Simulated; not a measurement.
# Calculated records

```json
{"subject": "The (110) face of bcc W (6-atom slab): surface electronic structure", "lattice_ang": [[3.165, 0.0, 0.0], [1.5825, 2.238, 0.0], [0.0, 0.0, 25.19]], "atoms": [["W", 0.0, 0.0, 0.7179], ["W", 0.5, 0.0, 0.6329], ["W", 0.0, 0.0, 0.5444], ["W", 0.5, 0.0, 0.4556], ["W", 0.0, 0.0, 0.3671], ["W", 0.5, 0.0, 0.2821]], "method": "DFT, PBEsol, plane-wave PAW, scalar-relativistic; PAW set soft_1", "program": "unnamed code", "settings_of_one_run": "cutoff 420 eV, 16×16×1 k-mesh, Fermi-Dirac occupations, smearing width 0.05 eV, photon energies (21.2, 40.8, 600, 1486.7, 9251.7) eV, gaussian fwhm 0.1 eV, lorentzian fwhm at zero 0.1 eV, lorentzian slope 0.05 eV per eV, sample temperature 300 K, light linear, emission gaussian fwhm 0.8 eV, emission angle 30 deg from the normal, DOS method Gaussian, spectral half width 0.15 eV, supercell matrix ([1, 0, 0], [0, 1, 0], [0, 0, 1]), primitive lattice ([3.165, 0.0, 0.0], [1.5825, 2.237993, 0.0], [0.0, 0.0, 25.189965]) Å, paw, PAW set soft 1", "cost": "2 runs, 35 s in all on 4 threads of Intel Xeon 6975P-C (Granite Rapids), shared host (the runs of this entry)", "notes": "The program’s warnings: xc potential rough in thin density. Against experiment, the work function is 4.92 eV here and 5.25 eV measured (quoted in “Viable thermionic emission from graphene-covered metals”, 2012, arxiv:1204.5260), 0.33 eV lower in the calculation. Papers on this face give 5.22 to 5.25 eV, so a single measurement carries that much doubt. Spin–orbit coupling is left out, which matters for the heavy atoms here.", "results": {"work_function": "4.92 eV", "w_5d_centre_of_the_filled_part_above_minus_10_ev_from_the_plotted_curve_layer_3": "-3.16 eV", "w_5d_centre_of_the_filled_part_above_minus_10_ev_from_the_plotted_curve_middle": "-3.16 eV", "w_5d_centre_of_the_filled_part_above_minus_10_ev_from_the_plotted_curve_layer_1": "-2.41 eV"}}
```

[Logs are printed without paths, hosts, clocks, repeated set-up lines and the standing remarks that a program may print on its own settings, such as how far it seeks lower states.]

[Hosts, paths, dates, database ids (printed as entryN), source tags and the programs' standing remarks are cut or masked in the printed files.]

[Maps of the electrostatic potential energy from the program leave out the sawtooth potential of an applied field or a dipole correction, so their vacuum need not be flat; work functions include it.]
